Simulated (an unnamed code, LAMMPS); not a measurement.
# Settings and their price: rapidly quenched Si24Mg76 (at. %) (110 atoms)

Density of this cell: 1.82 g/cm³. The cell holds 110 atoms: 26 Si and 84 Mg. Its edges and angles: a = 13.636 Å, b = 13.636 Å, c = 13.636 Å, α = 90.0°, β = 90.0°, γ = 90.0°. 110 atoms (26 Si, 84 Mg) placed at random at 1.75 g/cm³, melted at 2000 K for 10 ps at fixed volume with the MEAM Al-Si-Mg-Cu-Fe potential (Jelinek et al., Phys. Rev. B 85, 245102 (2012)). Quenched from 2000 K to 300 K at 5 K/ps and zero pressure, held 5 ps.

Geometry: as in the input.

Reference run: Kohn-Sham DFT, PBE, PAW (set soft_2), plane waves (unnamed code), cutoff 420 eV, Γ point, fermi-dirac smearing of 0.1 eV.

| Property | Result |
| --- | --- |
| r.m.s. force component | 0.2936 eV/Å |
| pressure | -1.965 GPa |
| spacing of highest filled and lowest empty level | 0.0675 eV |
| SCF cycles | 9 |
| time | 42 s on 8 threads of Arm Neoverse V1, shared host |

**Question.** The same geometry is run again with each of these changes. How far do the results move, and how long does each run take?
- functional r2SCAN (500 eV)
- functional LDA
- functional HSE06, support functions
- functional PBEsol

Differences are against the plane-wave reference (Kohn-Sham DFT, PBE, PAW (set soft_2), plane waves), whose r.m.s. force component is 0.294 eV/Å. Times are for 8 threads of Arm Neoverse V1, shared host. The reference's time includes grids, which some other runs skip.

```tsv
run	Δ force, r.m.s. (meV/Å)	share of r.m.s. force (%)	Δ pressure (GPa)	cycles	time	host memory (GiB)
reference	-	-	-	9	42 s	3.7
functional r2SCAN (500 eV)	35.0	11.9	-0.786	10	87 s	7.2
functional LDA	38.2	13.0	-2.06	9	39 s	3.5
functional HSE06, support functions	35.8	12.2	-0.506	12	8.1 min	12
functional PBEsol	12.8	4.35	-0.852	9	39 s	3.7
```

Among the changes of functional, dispersion, potentials or spin set against this reference that can be judged, functional LDA moves the forces most, by 38 meV/Å r.m.s. (13 %). Left aside here: functional HSE06, support functions (36 meV/Å). 

[Logs are printed without paths, hosts, clocks, repeated set-up lines and the standing remarks that a program may print on its own settings, such as how far it seeks lower states.]

[Hosts, paths, dates, database ids (printed as entryN), source tags and the programs' standing remarks are cut or masked in the printed files.]
